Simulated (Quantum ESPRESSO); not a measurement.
## RbCl (Fm-3m): potentials for phonons

Wanted: the same phonon run on RbCl (Fm-3m) at several levels.

Calculated with Quantum ESPRESSO 7.5; DFT LDA, scalar-relativistic, plane waves, PseudoDojo norm-conserving pseudopotentials.

This is a report of a sequence of runs, with most program output left out.

The database entry behind the starting cell differs from later determinations by our own check (about 0.5 % short), so it need not match the best structure at ambient conditions.

## Step 1: The structure

It takes space group Fm-3m (No. 225, cubic). The conventional cell has a = 6.548 Å, b = 6.548 Å, c = 6.548 Å, α = 90.00°, β = 90.00°, γ = 90.00°. Rb has 6 Cl at 3.27 Å nearest. Nearest to Cl lie 6 Rb at 3.27 Å. Farther neighbours and most contacts between anions are not listed.

## Step 2: A first look

A cheap run with smearing and empty bands tells whether the crystal has a gap, which decides between fixed occupations and smearing later on.

File probe.in:

```
&control
   calculation = 'scf'
   prefix = 'x'
   outdir = './tmp'
   pseudo_dir = './pseudo'
   tprnfor = .true.
   tstress = .true.
   verbosity = 'high'
/
&system
   ibrav = 0
   nat = 2
   ntyp = 2
   ecutwfc = 56.0
   occupations = 'smearing'
   smearing = 'gaussian'
   degauss = 0.01
/
&electrons
   conv_thr = 1.0d-07
   mixing_beta = 0.7
   electron_maxstep = 100
/
ATOMIC_SPECIES
 Rb     85.4678  Rb.upf
 Cl     35.4500  Cl.upf
CELL_PARAMETERS angstrom
     0.000000000    3.274000000    3.274000000
     3.274000000    0.000000000    3.274000000
     3.274000000    3.274000000    0.000000000
ATOMIC_POSITIONS crystal
 Rb     0.000000000   0.000000000   0.000000000
 Cl     0.500000000   0.500000000   0.500000000
K_POINTS automatic
 6 6 6 0 0 0
```

Launch:

```sh
> OMP_NUM_THREADS=1 mpirun -n 4 pw.x -nk 4 -in probe.in > probe.out
```

It took 3.8 s on 4 MPI ranks of Arm Neoverse V1, shared host.

Numbers from this step:

```
volume per atom   : 35.09 Å³
pressure          : -1.428 GPa
gap on the k-mesh : 4.595 eV
```

A gap of 4.6 eV opens on this mesh, so the crystal is taken as an insulator; the start stands at -1.4 GPa.

## Step 3: Relaxation

The relaxation runs at a cutoff a fifth above that of the response, since stress converges more slowly with the basis than frequencies do. Forces and stress are brought to rest with tight thresholds.

File relax.in:

```
&control
   calculation = 'vc-relax'
   prefix = 'x'
   outdir = './tmp'
   pseudo_dir = './pseudo'
   tprnfor = .true.
   tstress = .true.
   forc_conv_thr = 2.0d-05
   etot_conv_thr = 1.0d-07
   nstep = 40
/
&system
   ibrav = 0
   nat = 2
   ntyp = 2
   ecutwfc = 67
   occupations = 'fixed'
   nbnd = 10
/
&electrons
   conv_thr = 1.0d-11
   mixing_beta = 0.7
   electron_maxstep = 100
/
&ions
/
&cell
   press_conv_thr = 0.2
/
ATOMIC_SPECIES
 Rb     85.4678  Rb.upf
 Cl     35.4500  Cl.upf
CELL_PARAMETERS angstrom
     0.000000000    3.274000000    3.274000000
     3.274000000    0.000000000    3.274000000
     3.274000000    3.274000000    0.000000000
ATOMIC_POSITIONS crystal
 Rb     0.000000000   0.000000000   0.000000000
 Cl     0.500000000   0.500000000   0.500000000
K_POINTS automatic
 6 6 6 0 0 0
```

Launch:

```sh
> OMP_NUM_THREADS=1 mpirun -n 4 pw.x -nk 4 -in relax.in > relax.out
```

Run time: 28 s. Hardware: 4 MPI ranks.

Step by step:

```csv
step,energy less that of the first step (eV),largest force (eV/Å),pressure (GPa),volume (Å³)
1,0.0000,0.0000,-1.41,70.19
2,-0.0042,0.0000,-1.30,69.69
3,-0.0100,0.0000,-1.14,68.94
4,-0.0169,0.0000,-0.87,67.82
5,-0.0236,0.0000,-0.42,66.18
6,-0.0254,0.0000,0.04,64.72
7,-0.0254,0.0000,0.00,64.86
8,-0.0254,0.0000,0.00,64.85
9,-0.0254,0.0000,0.00,64.85
```

```csv
"conventional cell, symmetrised",before,after,change
a (Å),6.548,6.378,-2.6 %
b (Å),6.548,6.378,-2.6 %
c (Å),6.548,6.378,-2.6 %
volume (Å³/atom),35.09,32.43,-7.6 %
```

The relaxed structure:

```
CELL_PARAMETERS angstrom
0.00000 3.18885 3.18885
3.18885 0.00000 3.18885
3.18885 3.18885 0.00000
ATOMIC_POSITIONS crystal
Rb 0.00000 0.00000 0.00000
Cl 0.50000 0.50000 0.50000
```

The last row of the table of steps is pw.x's closing run on a basis chosen anew for the final cell, so its energy can jump.

Read from the output:

```
volume per atom   : 32.43 Å³
pressure          : 0 GPa
gap on the k-mesh : 4.848 eV
```

The volume changes by -7.6 % from the cell with which this run began.

## Step 4: Self-consistent run for the response

Perturbation theory inherits every error of the wavefunctions, so the threshold is set near the limit of the arithmetic. With a gap, occupations are fixed, which also allows the response to an electric field.

File scf.in:

```
&control
   calculation = 'scf'
   prefix = 'x'
   outdir = './tmp'
   pseudo_dir = './pseudo'
   tprnfor = .true.
   tstress = .true.
/
&system
   ibrav = 0
   nat = 2
   ntyp = 2
   ecutwfc = 56.0
   occupations = 'fixed'
   nbnd = 10
/
&electrons
   conv_thr = 1.0d-12
   mixing_beta = 0.7
   electron_maxstep = 100
/
ATOMIC_SPECIES
 Rb     85.4678  Rb.upf
 Cl     35.4500  Cl.upf
CELL_PARAMETERS angstrom
     0.000000000    3.188852717    3.188852717
     3.188852717    0.000000000    3.188852717
     3.188852717    3.188852717    0.000000000
ATOMIC_POSITIONS crystal
 Rb     0.000000000   0.000000000   0.000000000
 Cl     0.500000000   0.500000000   0.500000000
K_POINTS automatic
 6 6 6 0 0 0
```

Launch:

```sh
> OMP_NUM_THREADS=1 mpirun -n 4 pw.x -nk 4 -in scf.in > scf.out
```

Wall time 4.4 s (4 MPI ranks); 17 s of CPU time.

This step gave:

```
pressure : -0.02500 GPa
```

The cell stands at -0.025 GPa, close enough for phonons.

## Step 5: Zone-centre response

At q = 0 one unit cell holds all displacements; symmetry groups them into irreducible representations that are solved one by one. The response to a field gives ε∞ and the Born charges, which polar modes need.

File ph.in:

```
phonons
&inputph
   prefix = 'x'
   outdir = './tmp'
   fildyn = 'g.dyn'
   tr2_ph = 1.0d-18
   epsil = .true.
/
0.000000000000 0.000000000000 0.000000000000
```

Launch:

```sh
> OMP_NUM_THREADS=1 mpirun -n 4 ph.x -nk 4 -in ph.in > ph.out
```

Wall time 69 s (4 MPI ranks); 4.6 min of CPU time.

Numbers from this step:

```
miss of the charge sum rule                                       : 5.50e-4 e
largest acoustic frequency at the zone centre before the sum rule : -0.48 cm⁻¹
highest optical zone-centre mode (no LO-TO term)                  : 131.9 cm⁻¹
lowest optical zone-centre mode                                   : 131.9 cm⁻¹
mean high-frequency dielectric constant                           : 2.521
largest Born charge in size (third of the trace)                  : 1.159 e
```

Born charge (rows field, columns displacement), before the sum rule (e), principal values of the symmetric part by kind of site:

```csv
atom,atoms with these values,low,middle,high,mean
Rb1,1,1.16,1.16,1.16,1.16
Cl2,1,-1.16,-1.16,-1.16,-1.16
```

In full for Rb1:

```
1.16 0.00 0.00
0.00 1.16 0.00
0.00 0.00 1.16
```

High-frequency dielectric tensor:

```
2.52 0.00 0.00
0.00 2.52 0.00
0.00 0.00 2.52
```

The acoustic modes at Γ come out as far as 0.5 cm⁻¹ from zero, where they should vanish, a small numerical error; the Born charges miss their sum rule by 5.5e-4 e, which is good.

## Step 6: Zone-centre analysis

A rigid shift of the crystal must cost nothing, but grids and finite bases break this; the acoustic sum rule is imposed before the matrix is diagonalised again. With Born charges the intensities follow, and the static dielectric tensor.

File dynmat.in:

```
&input
   fildyn = 'g.dyn'
   asr = 'simple'
   fileig = 'dynmat.eig'
   lperm = .true.
/
```

Launch:

```sh
> dynmat.x -in dynmat.in > dynmat.out
```

The job ended after 0.45 s (1 thread).

This step gave:

```yaml
mean_static_dielectric_constant: 4.856
```

Unit eigenvectors of the mass-weighted matrix after the sum rule; no LO-TO term. Modes at Γ, with each element's share of the kinetic energy:

```csv
mode,frequency (cm⁻¹),symmetry,Rb %,Cl %
1,0.0,acoustic,71,29
2,0.0,acoustic,71,29
3,0.0,acoustic,71,29
4,131.9,T1u,29,71
5,131.9,T1u,29,71
6,131.9,T1u,29,71
```

Displacements in mode 5 (131.9 cm⁻¹), the largest set to 1:
```
Rb1  0.00 -0.41 -0.11
Cl2  0.00  1.00  0.27
```

Degenerate modes summed, no LO-TO term. Infrared lines, with heights relative to the strongest:

```csv
position (cm⁻¹),lines merged,label,"IR intensity, relative"
132,3,T1u,100
```

Static dielectric tensor (ions relaxed, fixed cell):

```
4.86 0.00 0.00
0.00 4.86 0.00
0.00 0.00 4.86
```

The rule moves no optical mode by more than 0.1 cm⁻¹.

## Step 7: Modes along a direction of q (1 0 0)

A longitudinal polar mode sets up a macroscopic field that stiffens it; the term hangs on the direction from which q goes to zero.

File dynmat.in:

```
&input
   fildyn = 'g.dyn'
   asr = 'simple'
   fileig = 'dynmat.eig'
   q(1) = 1.0
   q(2) = 0.0
   q(3) = 0.0
/
```

Launch:

```sh
> dynmat.x -in dynmat.in > dynmat.out
```

Wall time 0.45 s (1 thread).

Read from the output:

```yaml
highest_mode_moved_by_the_lo_to_term: 183.1 cm⁻¹
```

Zone-centre frequencies as printed; negative means imaginary. Modes:

```csv
mode,frequency (cm⁻¹)
1,0
2,0
3,0
4,131.9
5,131.9
6,183.1
```

The field moves one mode, from 132 to 183 cm⁻¹; the others stay.

## Step 8: Relaxation, LDA, GBRV ultrasoft

Each level has its own equilibrium cell, and frequencies belong to that cell.

The potential files change with the level, under the same file names as before.

This step: DFT LDA, scalar-relativistic, plane waves, GBRV ultrasoft pseudopotentials (Quantum ESPRESSO 7.5).

Changes to relax.in since step 3:

```diff
@@ -15,3 +15,4 @@
    ntyp = 2
-   ecutwfc = 67
+   ecutwfc = 48
+   ecutrho = 288.0
    occupations = 'fixed'
@@ -33,5 +34,5 @@
 CELL_PARAMETERS angstrom
-     0.000000000    3.274000000    3.274000000
-     3.274000000    0.000000000    3.274000000
-     3.274000000    3.274000000    0.000000000
+     0.000000000    3.188852717    3.188852717
+     3.188852717    0.000000000    3.188852717
+     3.188852717    3.188852717    0.000000000
 ATOMIC_POSITIONS crystal
```

Launch:

```sh
> OMP_NUM_THREADS=1 mpirun -n 4 pw.x -nk 4 -in relax.in > relax.out
```

The job ended after 20 s (4 MPI ranks).

Little changed from the start: no atom moved by 0.005 Å and no cell edge by 0.1 %.

Read from the output:

```
volume per atom   : 32.39 Å³
pressure          : -0.017 GPa
gap on the k-mesh : 4.851 eV
```

## Step 9: Ground state, LDA, GBRV ultrasoft

Changes to scf.in since step 4:

```diff
@@ -12,3 +12,4 @@
    ntyp = 2
-   ecutwfc = 56.0
+   ecutwfc = 40.0
+   ecutrho = 240.0
    occupations = 'fixed'
@@ -25,5 +26,5 @@
 CELL_PARAMETERS angstrom
-     0.000000000    3.188852717    3.188852717
-     3.188852717    0.000000000    3.188852717
-     3.188852717    3.188852717    0.000000000
+     0.000000000    3.187692669    3.187692669
+     3.187692669    0.000000000    3.187692669
+     3.187692669    3.187692669    0.000000000
 ATOMIC_POSITIONS crystal
```

Launch:

```sh
> OMP_NUM_THREADS=1 mpirun -n 4 pw.x -nk 4 -in scf.in > scf.out
```

Wall time 3.8 s (4 MPI ranks); 15 s of CPU time.

Read from the output:

```yaml
pressure: -0.01100 GPa
```

## Step 10: Zone-centre response, LDA, GBRV ultrasoft

It starts from a fresh copy of the ground state of step 9.

ph.in is that of step 5.

Launch:

```sh
> OMP_NUM_THREADS=1 mpirun -n 4 ph.x -nk 4 -in ph.in > ph.out
```

Wall time 59 s (4 MPI ranks).

Read from the output:

```yaml
miss_of_the_charge_sum_rule: 0.002380 e
largest_acoustic_frequency_at_the_zone_centre_before_the_sum_rule: -6.9 cm⁻¹
mean_high_frequency_dielectric_constant: 2.524
```

Born charge (rows field, columns displacement), before the sum rule (e), principal values of the symmetric part by kind of site:

```csv
atom,atoms with these values,low,middle,high,mean
Rb1,1,1.16,1.16,1.16,1.16
Cl2,1,-1.16,-1.16,-1.16,-1.16
```

In full for Cl2:

```
-1.16  0.00  0.00
 0.00 -1.16  0.00
 0.00  0.00 -1.16
```

The acoustic modes at Γ come out as far as 6.9 cm⁻¹ from zero, where they should vanish, a small numerical error; the Born charges miss their sum rule by 0.0024 e, which is good.

## Step 11: Modes with the sum rule, LDA, GBRV ultrasoft

File dynmat.in:

```
&input
   fildyn = 'g.dyn'
   asr = 'simple'
   fileig = 'dynmat.eig'
   lperm = .true.
/
```

Launch:

```sh
> dynmat.x -in dynmat.in > dynmat.out
```

It took 0.46 s on 1 thread.

Read from the output:

| Item | Value |
| --- | --- |
| highest optical zone-centre mode (no LO-TO term) | 132.1 cm⁻¹ |
| lowest optical zone-centre mode | 132.1 cm⁻¹ |
| mean static dielectric constant | 4.855 |

Unit eigenvectors of the mass-weighted matrix after the sum rule; no LO-TO term. The modes at Γ (shares of kinetic energy by element, %):

```csv
mode,frequency (cm⁻¹),symmetry,Rb %,Cl %
1,0.0,acoustic,71,29
2,0.0,acoustic,71,29
3,0.0,acoustic,71,29
4,132.1,T1u,29,71
5,132.1,T1u,29,71
6,132.1,T1u,29,71
```

With LDA and GBRV ultrasoft the highest optical mode lies at 132 cm⁻¹, +0.1 % from the first level, in a cell 0.1 % smaller.

## Step 12: Modes along a direction of q (0 0 1)

File dynmat.in:

```
&input
   fildyn = 'g.dyn'
   asr = 'simple'
   fileig = 'dynmat.eig'
   q(1) = 0.0
   q(2) = 0.0
   q(3) = 1.0
/
```

Launch:

```sh
> dynmat.x -in dynmat.in > dynmat.out
```

The job ended after 0.45 s (1 thread).

This step gave:

```
highest mode moved by the LO-TO term : 183.2 cm⁻¹
```

Zone-centre frequencies as printed; negative means imaginary. Modes:

```csv
mode,frequency (cm⁻¹)
1,0
2,0
3,0
4,132.1
5,132.1
6,183.2
```

The field moves one mode, from 132 to 183 cm⁻¹; the others stay.

## Step 13: All levels side by side

Simple sum rule. Levels:

```csv
functional,potentials,ecutwfc (Ry),k mesh,volume (Å³/atom),pressure (GPa),gap (eV),optical mode 1 (cm⁻¹),optical mode 2 (cm⁻¹),optical mode 3 (cm⁻¹),mean ε∞,CPU time (s)
LDA,PseudoDojo norm-conserving,56,6x6x6,32.43,-0.03,4.848,131.9,131.9,131.9,2.521,294
LDA,GBRV ultrasoft,40,6x6x6,32.39,-0.01,4.851,132.1,132.1,132.1,2.524,249.7
```

## Step 14: Summary of results

- space group after relaxation: Fm-3m
- volume per atom: 32.4 Å³
- gap on the k-mesh: 4.85 eV
- highest optical zone-centre mode (no LO-TO term): 131.9 cm⁻¹
- highest mode moved by the LO-TO term: 183.1 cm⁻¹
- mean high-frequency dielectric constant: 2.52
- largest Born charge in size (third of the trace): 1.16 e
- mean static dielectric constant: 4.86
- imaginary optical modes at the zone centre, first level (no q mesh in this session): none
- highest listed optical mode, LDA with PseudoDojo NC: 131.9 cm⁻¹
- highest listed optical mode, LDA with GBRV ultrasoft: 132.1 cm⁻¹

Counted from their means, the levels span 0.1 % in volume and 0.1 % in the highest listed mode, with one functional throughout. Left out of this account: PBE with PseudoDojo NC, since it is gradient-corrected and no frozen-mode check or second program bears its response out. What is said of the levels holds for those shown. At the LDA level the optical modes of RbCl (Fm-3m) at the zone centre (no LO-TO term) lie at 132 cm⁻¹. Along the directions run, the highest mode that the macroscopic field moves lies at 183 cm⁻¹. Lattice motion raises the mean dielectric constant from 2.521 to 4.856. The Born charge of Cl is -1.159 e against a formal charge of -1, somewhat above it. The Lyddane-Sachs-Teller relation holds: (ωLO/ωTO)² is 1.93 and ε₀/ε∞ is 1.93. These are harmonic frequencies at zero temperature: anharmonic shifts and linewidths and thermal expansion are left out. The LDA runs differ in the fit of the correlation energy, Perdew-Zunger in some and Perdew-Wang in others.

[Host names and launcher messages were left out of these logs when they were recorded.]

[Logs are printed without paths, hosts, clocks, repeated set-up lines and the standing remarks that a program may print on its own settings, such as how far it seeks lower states.]

[Hosts, paths, dates, database ids (printed as entryN), source tags and the programs' standing remarks are cut or masked in the printed files.]
